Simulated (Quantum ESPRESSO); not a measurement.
# Calculated records

## SmP: energy against a fixed spin moment

It takes space group Fm-3m (No. 225, cubic). Conventional cell: a = 5.760 Å, b = 5.760 Å, c = 5.760 Å, α = 90.00°, β = 90.00°, γ = 90.00°. Nearest to Sm lie 6 P at 2.88 Å. Nearest to P lie 6 Sm at 2.88 Å. Farther neighbours are not listed.

```yaml
method: PBE; plane waves with SSSP 1.3 efficiency PBE potentials, no spin-orbit coupling (and 1 further level or step)
program: Quantum ESPRESSO 7.5
settings_of_one_run: SSSP 1.3 efficiency PBE, cutoff 680.28 eV, 8×8×8 k-mesh, 20 bands, fermi-dirac occupations, smearing width 0.05 eV, collinear spin, SCF threshold 4.00e-9, starting moments 5 0 μB
cost: 10 runs, 31 min in all on 2 MPI ranks of Arm Neoverse V2, shared host (the runs of this entry)
notes: The run is spin-polarised, with a total moment of 5.10 μB a cell (absolute 5.62). Known weakness: open f shell state may not be lowest. The cell holds one seeded atom, so opposed orders, which may lie lower, cannot form in it. Open 4f shells have many stationary orbital fillings, so the state need not be the lowest, and spin-only moments miss the orbital part. Without a U the 4f states are treated as itinerant, which they seldom are.
moment_of_the_free_run: 5.10 μB a cell
energy_at_zero_total_moment_compensated: 2843 meV a cell over the lowest
delta_e_delta_m2_from_the_lowest_point_to_6p03_and_to_4p31_mu_b: 336 and 877 meV/μB²
```

At zero total moment the cell is still polarised: the largest site moment is 0.07 μB and the absolute magnetization 0.73 μB. The points show one minimum alone.

[Logs and program files are shortened in this print: banners, set-up blocks, solver, clock and traceback lines can be left out without a mark of their own.]

[Logs are printed without paths, hosts, clocks, repeated set-up lines and the standing remarks that a program may print on its own settings, such as how far it seeks lower states.]

[Hosts, paths, dates, database ids (printed as entryN), source tags and the programs' standing remarks are cut or masked in the printed files.]

[Where a cell is said to come from a database of computed structures, the database is the Materials Project.]
